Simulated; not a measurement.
# Phonons of SnO (Romarchite, P4/nmm) against volume, part 2 of 3

Wanted: Grüneisen parameters and pressure coefficients of the modes of SnO (Romarchite, P4/nmm).

DFT PBEsol+D3(BJ), scalar-relativistic, plane waves, PAW; PAW set soft_1.

So far: The structure; Bringing the structure to rest.

## 3. Tight relaxation

Phonons need small forces and stress, so the relaxation is finished with tight tolerances on 12×12×12 k points.

input.yaml

```yaml
crystal:
  lattice:
    - [3.7693070471, 0.0, 0.0]
    - [0.0, 3.7693070471, 0.0]
    - [0.0, 0.0, 4.5619940308]
  atoms:
    - { symbol: O, position: [0.0, 0.0, 0.0] }
    - { symbol: O, position: [0.5, 0.5, 0.0] }
    - { symbol: Sn, position: [0.5, 0.0, 0.253281421] }
    - { symbol: Sn, position: [0.0, 0.5, 0.746718579] }
kpoints:
  mp_grid: { grid: [12, 12, 12] }
hamiltonian:
  xc: pbesol
  dispersion: d3bj
  pseudopotentials: { kind: paw, paw: { folder: soft_1 }, xc_functional: pbe }
scf:
  occupations: { method: methfessel_paxton, width: 0.2 }
output:
  forces: true
  stress: true
  eigenvalues: true
relax:
  adjacent_minimum: "off"
  f_tol: 0.001
  max_steps: 60
  cell: { stress_tol: 0.01 }
```

The run is started by

```bash
dft run input.yaml --threads 4 --pin off --max-ram 16384MiB --backend cpu --events-out ev --progress --plain --runs-dir out
```

Numbers of over 12 decimals in the logs are rounded to 6 here.

What it wrote:

```text
[...]
Crystal: 4 atoms, lattice volume = 64.815 Å³
Basis set: ecut = 420 eV, 1239 PW (Γ), exchange–correlation on 54×54×64 points (8 copies of the dense FFT grid, shifted against one another)
Bands: 24, of which v1, the nominal top of the filled ones, is band 20 counted from 1 (19 counted from 0)
Symmetry: 16 space group operations
[...]
k-points: 196 of 1728
[...]
--- Relaxed structure (3 steps of the walk, 2 accepted, 1 SCFs on fresh bases) ---
[...]
cell:  # Å, volume = 64.7807 Å³
    - [3.768859, 0, 0.0]
    - [0, 3.768859, 0.0]
    - [0.0, 0.0, 4.560639]
  atoms:
    - { symbol: O, position: [0, 0, 0] }
    - { symbol: O, position: [0.5, 0.5, 0] }
    - { symbol: Sn, position: [0.5, 0, 0.253419] }
    - { symbol: Sn, position: [0, 0.5, 0.746581] }
[key lines of the parts left out:]
SCF converged after 4 iterations
Free energy (F): -13022.484021 eV
Fermi energy:    11.059355 eV
P = ⅓ Tr σ = -0.0065 GPa (-0.065 kbar)
```

Run time: 33 s. Hardware: 4 threads of Arm Neoverse N1, shared host; peak memory 0.63 GiB.

Little changed from the start: no atom moved by 0.005 Å and no cell edge by 0.1 %.

This step gave:

* pressure: -0.006547 GPa

The largest force component left is 0.77 meV/Å and the pressure is -0.007 GPa, within the tolerances set. The cell now holds 16.20 Å³/atom.

## 4. Modes at rest

Phonons follow from the second derivative of the energy, found here by linear response.

The modes at rest are the reference of the series.

input.yaml, the sections that differ from step 3:

```yaml
crystal:
  lattice:
    - [3.7688592128, 0.0, 0.0]
    - [0.0, 3.7688592128, 0.0]
    - [0.0, 0.0, 4.5606390788]
  atoms:
    - { symbol: O, position: [0.0, 0.0, 0.0] }
    - { symbol: O, position: [0.5, 0.5, 0.0] }
    - { symbol: Sn, position: [0.5, 0.0, 0.2534189631] }
    - { symbol: Sn, position: [0.0, 0.5, 0.7465810369] }
output:
  eigenvalues: true
phonons:
  method: dfpt
# kpoints, hamiltonian, scf: as in step 3
# relax: removed
```

What it wrote:

```text
zone centre: on kpoints.mp_grid the ground state, and the responses unless they are solved on pairs of k-points, stand on 343 of the mesh's 1728 k-points, reduced under 4 symmetry operations, with k and −k counted as one. Each operation leaves every solved displacement unchanged or reverses it
[...]
Crystal: 4 atoms, lattice volume = 64.781 Å³
Basis set: ecut = 420 eV, 1239 PW (Γ), exchange–correlation on 60×60×64 points (8 copies of the dense FFT grid, shifted against one another)
Bands: 24, of which v1, the nominal top of the filled ones, is band 20 counted from 1 (19 counted from 0)
Symmetry: 16 space group operations
k-points: 343 of 1728 (irreducible under 4 space group operations, time reversal used)
[...]
SCF iter   1: F=—  HF=-13023.074586 eV  |F-HF|=—  |Δ(HF+E_count)|=         —  Δρ=5.38e-2  dr2=2.38e0  ethr=3.10e-3  ⟨swp⟩=5.4  Hψ=36590  notcnv=0
[...]
SCF iter  13: F=-13022.484021 eV  HF=-13022.484021 eV  |F-HF|=3.64e-12  |Δ(HF+E_count)|=  3.64e-12  S|Δr|=    0.00e0  Δρ=4.05e-8  dr2=8.45e-13  ethr=1.00e-12  ⟨swp⟩=6.1  Hψ=37094  notcnv=0
SCF 1 converged in 13 iterations: F = -13022.484021 eV  dr2 = 8.45e-13
[...]
DFPT response loops at Γ: preconditioner auto → Kerker (q_TF=auto, 2.518 Å⁻¹) (partly filled bands, converged f_vac=0.003); β = 1.00, the filter's whole step (`scf.mixing.beta` (0.50) is not read by the response loops under this deck's `scf.mixing.preconditioner`; to damp them name `kerker` or `kerker_dos`, under which they read `scf.mixing.beta`, and type it under 1.00, their step now; both keys bind the ground state too); Broyden in place of MSR1
SCF converged after 13 iterations
[...]
Free energy (F): -13022.484021 eV
[...]
Internal energy: -13022.482405 eV  (E = F + TS)
E sigma→0 (E₀):  -13022.483617 eV
Entropy (-TS):   -0.001616 eV (-0.404 meV/atom)
Fermi energy:    11.059355 eV
[...]
--- Band table (eV; the first three rows and the last of 343) ---
  k-point 0: bands = [... 16 lower, 7.4388, 7.7887, 7.7887, 11.1000, 13.5025, 15.3834, 15.3834, 16.1602]
  k-point 1: bands = [... 16 lower, 7.4310, 7.7877, 7.7877, 11.0761, 13.3549, 15.1363, 15.1363, 16.1496]
  k-point 2: bands = [... 16 lower, 7.4104, 7.7847, 7.7847, 10.9690, 13.0353, 14.6583, 14.6583, 15.9334]
  k-point 342: bands = [... 16 lower, 7.9688, 7.9688, 8.4671, 8.4671, 13.1908, 13.1908, 15.6473, 15.6473]
--- Phonons (Γ-DFPT): 4 representative perturbations + reference, on 343 of 1728 k-points (Σ response iterations 14) ---
  k mesh reduced under 4 symmetry operations, with k and −k counted as one. Each operation leaves every solved displacement unchanged or reverses it
  ASR residual: 1.123e-5 → 0.000e0 eV/Å²; symmetrization residual: 2.765e-6 eV/Å²
  pairwise dispersion correction: d3bj (s6 = 1.0, s8 = 2.9491, a1 = 0.4466, a2_bohr = 6.1742), with the weights of each atom's references fixed at the reference crystal's, and the forces and stress that the weights' published response gives there kept as a pressure on the atom's counted neighbours (hamiltonian.dispersion)
  ASR residual per site (eV/Å²): 7.42e-6 7.42e-6 1.12e-5 1.12e-5
  Γ frequencies (cm⁻¹): 0.00 0.00 0.00 118.05 118.05 207.42 280.85 280.85 357.67 361.74 477.70 477.70
  non-analytic LO–TO correction: not included (Born effective charges unavailable; polar crystals: no LO–TO splitting at Γ)
```

Elapsed: 2 min, on 4 threads; peak memory 1.9 GiB.

This step gave:

| Property | Result |
| --- | --- |
| sum-rule residual before enforcement | 1.12e-5 eV/Å² |
| point group | 4/mmm |
| highest optical mode at the zone centre (no LO-TO term) | 477.7 cm⁻¹ |
| lowest optical zone-centre mode | 118.0 cm⁻¹ |

Patterns of degenerate modes are one choice out of their space. The modes at Γ (shares of kinetic energy by element, %):

| mode | frequency (cm⁻¹) | symmetry | O % | Sn % |
| --- | --- | --- | --- | --- |
| 1 | 0.0 | acoustic | 12 | 88 |
| 2 | 0.0 | acoustic | 12 | 88 |
| 3 | 0.0 | acoustic | 12 | 88 |
| 4 | 118.0 | Eg | 0 | 100 |
| 5 | 118.0 | Eg | 0 | 100 |
| 6 | 207.4 | A1g | 0 | 100 |
| 7 | 280.9 | Eu | 88 | 12 |
| 8 | 280.9 | Eu | 88 | 12 |
| 9 | 357.7 | B1g | 100 | 0 |
| 10 | 361.7 | A2u | 88 | 12 |
| 11 | 477.7 | Eg | 100 | 0 |
| 12 | 477.7 | Eg | 100 | 0 |

Displacements in mode 5 (118.0 cm⁻¹), the largest set to 1:
```
O1  -0.01 -0.19  0.00
O2   0.01  0.19  0.00
Sn3 -0.06  1.00  0.00
Sn4  0.06 -1.00  0.00
```

Displacements in mode 11 (477.7 cm⁻¹), the largest set to 1:
```
O1   0.00  1.00  0.00
O2   0.00 -1.00  0.00
Sn3  0.00  0.03  0.00
Sn4  0.00 -0.03  0.00
```

Before it was imposed, the acoustic sum rule was missed by 1.1e-5 eV/Å². Small misses are needed for a sound result but don't prove that mesh and cutoff are converged. The lowest optical mode is real, 118 cm⁻¹.

## 5. Relaxation of a member: 1.06 times the volume at rest

The cell is set to 1.06 times the volume at rest, and shape and atoms relax at that volume.

input.yaml, the sections that differ from step 4:

```yaml
crystal:
  lattice:
    - [3.8181525636, 0.0, 0.0]
    - [0.0, 3.8181525636, 0.0]
    - [0.0, 0.0, 4.7102595977]
  atoms:
    - { symbol: O, position: [0.0, 0.0, 0.0] }
    - { symbol: O, position: [0.5, 0.5, 0.0] }
    - { symbol: Sn, position: [0.5, 0.0, 0.2462451525] }
    - { symbol: Sn, position: [0.0, 0.5, 0.7537548475] }
output:
  forces: true
  stress: true
  eigenvalues: true
relax:
  adjacent_minimum: "off"
  f_tol: 0.001
  max_steps: 60
  cell: { stress_tol: 0.01, fix: [volume] }
# kpoints, hamiltonian, scf: as in step 4
# phonons: removed
```

What it wrote:

```text
[...]
Crystal: 4 atoms, lattice volume = 68.668 Å³
Basis set: ecut = 420 eV, 1343 PW (Γ), exchange–correlation on 54×54×64 points (8 copies of the dense FFT grid, shifted against one another)
Bands: 24, of which v1, the nominal top of the filled ones, is band 20 counted from 1 (19 counted from 0)
Symmetry: 16 space group operations
[...]
k-points: 196 of 1728
[...]
--- Relaxed structure (6 steps of the walk, 6 accepted, 2 SCFs on fresh bases) ---
[...]
cell:  # Å, volume = 68.6675 Å³
    - [3.803646, 0, 0.0]
    - [0, 3.803646, 0.0]
    - [0.0, 0.0, 4.746256]
  atoms:
    - { symbol: O, position: [0, 0, 0] }
    - { symbol: O, position: [0.5, 0.5, 0] }
    - { symbol: Sn, position: [0.5, 0, 0.242744] }
    - { symbol: Sn, position: [0, 0.5, 0.757256] }
[key lines of the parts left out:]
SCF converged after 6 iterations
Free energy (F): -13022.456781 eV
Fermi energy:    10.208932 eV
P = ⅓ Tr σ = -2.0875 GPa (-20.875 kbar)
```

Wall time 59 s (4 threads); peak memory 0.65 GiB.

Relaxation path:

| step | energy less that of the first step (eV) | largest force component (eV/Å) | pressure (GPa) | volume (Å³) |
| --- | --- | --- | --- | --- |
| 1 | 0.0000 | 0.2541 | -3.27 | 68.67 |
| 2 | -0.0030 | 0.1703 | -1.66 | 68.67 |
| 3 | -0.0048 | 0.0007 | -2.14 | 68.67 |
| 4 | -0.0048 | 0.0011 | -2.11 | 68.67 |
| 5 | -0.0048 | 0.0000 | -2.10 | 68.67 |
| 6* | -0.0048 | 0.0002 | -2.10 | 68.67 |
| 7 | -0.0048 | 0.0000 | -2.09 | 68.67 |
| 8* | -0.0048 | 0.0000 | -2.09 | 68.67 |

Relaxation steps marked * repeat the geometry before them on a plane-wave basis chosen anew for their cell, so energy and pressure can jump there.

The run keeps the 16 symmetry operations that it works with, so distortions that break them were not tested.

| conventional cell, symmetrised | before | after | change |
| --- | --- | --- | --- |
| a (Å) | 3.818 | 3.804 | -0.4 % |
| b (Å) | 3.818 | 3.804 | -0.4 % |
| c (Å) | 4.710 | 4.746 | +0.8 % |
| volume (Å³/atom) | 17.17 | 17.17 | +0.0 % |

The atoms that moved most (Å, as changes of fractional coordinates times the final cell):

| atom | dx | dy | dz | length |
| --- | --- | --- | --- | --- |
| Sn3 | 0.000 | 0.000 | -0.017 | 0.017 |
| Sn4 | 0.000 | 0.000 | 0.017 | 0.017 |

Final coordinates:

```cif
data_structure
_symmetry_space_group_name_H-M 'P 1'
_symmetry_Int_Tables_number 1
_cell_length_a 3.8036
_cell_length_b 3.8036
_cell_length_c 4.7463
_cell_angle_alpha 90.000
_cell_angle_beta 90.000
_cell_angle_gamma 90.000
_cell_volume 68.67
loop_
_atom_site_label
_atom_site_type_symbol
_atom_site_fract_x
_atom_site_fract_y
_atom_site_fract_z
_atom_site_occupancy
O1 O 0.00000 0.00000 0.00000 1
O2 O 0.50000 0.50000 0.00000 1
Sn3 Sn 0.50000 0.00000 0.24274 1
Sn4 Sn 0.00000 0.50000 0.75726 1
```

Numbers from this step:

* pressure: -2.088 GPa
* volume per atom: 17.17 Å³

The largest force component left is 0.0037 meV/Å, at a pressure of -2.09 GPa.

## 6. Zone-centre modes of the member: 1.06 times the volume at rest

The zone-centre modes follow for 1.06 times the volume at rest.

input.yaml, the sections that differ from step 5:

```yaml
crystal:
  lattice:
    - [3.8036461757, 0.0, 0.0]
    - [0.0, 3.8036461757, 0.0]
    - [0.0, 0.0, 4.7462561897]
  atoms:
    - { symbol: O, position: [0.0, 0.0, 0.0] }
    - { symbol: O, position: [0.5, 0.5, 0.0] }
    - { symbol: Sn, position: [0.5, 0.0, 0.2427439084] }
    - { symbol: Sn, position: [0.0, 0.5, 0.7572560916] }
output:
  eigenvalues: true
phonons:
  method: dfpt
# kpoints, hamiltonian, scf: as in step 5
# relax: removed
```

What it wrote:

```text
[...]
Crystal: 4 atoms, lattice volume = 68.668 Å³
Basis set: ecut = 420 eV, 1327 PW (Γ), exchange–correlation on 60×60×64 points (8 copies of the dense FFT grid, shifted against one another)
Bands: 24, of which v1, the nominal top of the filled ones, is band 20 counted from 1 (19 counted from 0)
Symmetry: 16 space group operations
k-points: 343 of 1728 (irreducible under 4 space group operations, time reversal used)
[...]
SCF iter   1: F=—  HF=-13023.062282 eV  |F-HF|=—  |Δ(HF+E_count)|=         —  Δρ=5.30e-2  dr2=2.46e0  ethr=3.10e-3  ⟨swp⟩=5.5  Hψ=36499  notcnv=0
[...]
SCF iter  13: F=-13022.456781 eV  HF=-13022.456781 eV  |F-HF|=0.00e0  |Δ(HF+E_count)|=  2.73e-11  S|Δr|=    0.00e0  Δρ=8.80e-8  dr2=8.46e-12  ethr=1.00e-12  ⟨swp⟩=5.9  Hψ=40364  notcnv=0
the search or the solves at the SCF's close seem to have found levels that the self-consistency loop had missed (the run counts 1). By its estimate they hold under 1e-12 electrons; where the run keeps them, the occupations were computed again with them
SCF 1 converged in 13 iterations: F = -13022.456781 eV  dr2 = 8.46e-12
[...]
SCF converged after 13 iterations
[...]
Free energy (F): -13022.456781 eV
[...]
Internal energy: -13022.457591 eV  (E = F + TS)
E sigma→0 (E₀):  -13022.456983 eV
Entropy (-TS):   0.000810 eV (0.203 meV/atom)
Fermi energy:    10.208933 eV
Step filling:    the computed levels leave a gap of 0.0000 eV = 0.0 smearing widths at the electron count; against every level under it full and every level over it empty, smearing changes F+E_penalty+E_count by +0.157 meV and its σ→0 estimate by -0.045 meV
[...]
--- Band table (eV; the first three rows and the last of 343) ---
  k-point 0: bands = [... 16 lower, 6.6562, 6.9644, 6.9644, 10.1523, 12.3101, 14.6936, 14.6936, 14.6959]
  k-point 1: bands = [... 16 lower, 6.6505, 6.9634, 6.9634, 10.1089, 12.1928, 14.4296, 14.4296, 14.7310]
  k-point 2: bands = [... 16 lower, 6.6348, 6.9606, 6.9606, 9.9463, 11.9526, 13.9659, 13.9659, 14.6886]
  k-point 342: bands = [... 16 lower, 7.3360, 7.3360, 7.6345, 7.6345, 12.4150, 12.4150, 14.3162, 14.3162]
[...]
ASR residual: 1.958e-5 → 0.000e0 eV/Å²; symmetrization residual: 2.534e-6 eV/Å²
[...]
ASR residual per site (eV/Å²): 1.96e-5 1.96e-5 6.74e-6 6.74e-6
[...]
```

Elapsed: 2.1 min, on 4 threads; peak memory 2 GiB; 7.9 min of CPU time.

Numbers from this step:

```
sum-rule residual before enforcement                    : 1.96e-5 eV/Å²
highest optical mode at the zone centre (no LO-TO term) : 457.7 cm⁻¹
lowest optical zone-centre mode                         : 112.7 cm⁻¹
```

Patterns of degenerate modes are one choice out of their space. The modes at Γ (shares of kinetic energy by element, %):

| mode | frequency (cm⁻¹) | symmetry | O % | Sn % |
| --- | --- | --- | --- | --- |
| 1 | 0.0 | acoustic | 12 | 88 |
| 2 | 0.0 | acoustic | 12 | 88 |
| 3 | 0.0 | acoustic | 12 | 88 |
| 4 | 112.7 | Eg | 0 | 100 |
| 5 | 112.7 | Eg | 0 | 100 |
| 6 | 206.6 | A1g | 0 | 100 |
| 7 | 265.7 | Eu | 88 | 12 |
| 8 | 265.7 | Eu | 88 | 12 |
| 9 | 346.3 | B1g | 100 | 0 |
| 10 | 363.6 | A2u | 88 | 12 |
| 11 | 457.7 | Eg | 100 | 0 |
| 12 | 457.7 | Eg | 100 | 0 |

The lowest optical mode is real, 113 cm⁻¹, and the highest lies at 457.7 cm⁻¹.

For the highest optical mode at the zone centre (no LO-TO term), step 4 gave 478 cm⁻¹; this run, with volume ratio 1.06, gives 458 cm⁻¹ (-4 %).

## 7. A member of the series: 0.9 times the volume at rest

The cell is set to 0.9 times the volume at rest, and shape and atoms relax at that volume.

input.yaml, the sections that differ from step 6:

```yaml
crystal:
  lattice:
    - [3.6771836773, 0.0, 0.0]
    - [0.0, 3.6771836773, 0.0]
    - [0.0, 0.0, 4.3117879595]
  atoms:
    - { symbol: O, position: [0.0, 0.0, 0.0] }
    - { symbol: O, position: [0.5, 0.5, 0.0] }
    - { symbol: Sn, position: [0.5, 0.0, 0.2674664279] }
    - { symbol: Sn, position: [0.0, 0.5, 0.7325335721] }
output:
  forces: true
  stress: true
  eigenvalues: true
relax:
  adjacent_minimum: "off"
  f_tol: 0.001
  max_steps: 60
  cell: { stress_tol: 0.01, fix: [volume] }
# kpoints, hamiltonian, scf: as in step 6
# phonons: removed
```

What it wrote:

```text
[...]
Crystal: 4 atoms, lattice volume = 58.303 Å³
Basis set: ecut = 420 eV, 1167 PW (Γ), exchange–correlation on 50×50×60 points (8 copies of the dense FFT grid, shifted against one another)
Bands: 24, of which v1, the nominal top of the filled ones, is band 20 counted from 1 (19 counted from 0)
Symmetry: 16 space group operations
[...]
k-points: 196 of 1728
[...]
--- Relaxed structure (6 steps of the walk, 6 accepted, 2 SCFs on fresh bases) ---
[...]
cell:  # Å, volume = 58.3026 Å³
    - [3.685343, 0, 0.0]
    - [0, 3.685343, 0.0]
    - [0.0, 0.0, 4.292717]
  atoms:
    - { symbol: O, position: [0, 0, -2.0116057332489596e-19] }
    - { symbol: O, position: [0.5, 0.5, -2.0116057332489605e-19] }
    - { symbol: Sn, position: [0.5, 0, 0.270912] }
    - { symbol: Sn, position: [0, 0.5, 0.729088] }
[key lines of the parts left out:]
SCF converged after 6 iterations
Free energy (F): -13022.360096 eV
Fermi energy:    12.831350 eV
P = ⅓ Tr σ = 7.1366 GPa (71.366 kbar)
```

Run time: 55 s. Hardware: 4 threads; peak memory 0.6 GiB.

Relaxation path:

| step | energy less that of the first step (eV) | largest force component (eV/Å) | pressure (GPa) | volume (Å³) |
| --- | --- | --- | --- | --- |
| 1 | 0.0000 | 0.3121 | 8.34 | 58.30 |
| 2 | -0.0036 | 0.1620 | 6.62 | 58.30 |
| 3 | -0.0048 | 0.0016 | 7.13 | 58.30 |
| 4 | -0.0048 | 0.0003 | 7.14 | 58.30 |
| 5 | -0.0048 | 0.0000 | 7.14 | 58.30 |
| 6* | -0.0048 | 0.0001 | 7.14 | 58.30 |
| 7 | -0.0048 | 0.0000 | 7.14 | 58.30 |
| 8* | -0.0048 | 0.0000 | 7.14 | 58.30 |

Relaxation steps marked * repeat the geometry before them on a plane-wave basis chosen anew for their cell, so energy and pressure can jump there.

Forces are held to the 16 operations that the run works with; a distortion that breaks them can't arise in this run.

| conventional cell, symmetrised | before | after | change |
| --- | --- | --- | --- |
| a (Å) | 3.677 | 3.685 | +0.2 % |
| b (Å) | 3.677 | 3.685 | +0.2 % |
| c (Å) | 4.312 | 4.293 | -0.4 % |
| volume (Å³/atom) | 14.58 | 14.58 | +0.0 % |

The atoms that moved most (Å, as changes of fractional coordinates times the final cell):

| atom | dx | dy | dz | length |
| --- | --- | --- | --- | --- |
| Sn3 | 0.000 | 0.000 | 0.015 | 0.015 |
| Sn4 | 0.000 | 0.000 | -0.015 | 0.015 |

Final coordinates:

```cif
data_structure
_symmetry_space_group_name_H-M 'P 1'
_symmetry_Int_Tables_number 1
_cell_length_a 3.6853
_cell_length_b 3.6853
_cell_length_c 4.2927
_cell_angle_alpha 90.000
_cell_angle_beta 90.000
_cell_angle_gamma 90.000
_cell_volume 58.30
loop_
_atom_site_label
_atom_site_type_symbol
_atom_site_fract_x
_atom_site_fract_y
_atom_site_fract_z
_atom_site_occupancy
O1 O 0.00000 0.00000 0.00000 1
O2 O 0.50000 0.50000 0.00000 1
Sn3 Sn 0.50000 0.00000 0.27091 1
Sn4 Sn 0.00000 0.50000 0.72909 1
```

This step gave:

```yaml
pressure: 7.137 GPa
volume_per_atom: 14.58 Å³
```

The largest force component left is 0.0050 meV/Å, at a pressure of 7.14 GPa.

(Part 2 of 3 ends here.)

[Logs are printed without paths, hosts, clocks, repeated set-up lines and the standing remarks that a program may print on its own settings, such as how far it seeks lower states.]

[Hosts, paths, dates, database ids (printed as entryN), source tags and the programs' standing remarks are cut or masked in the printed files.]
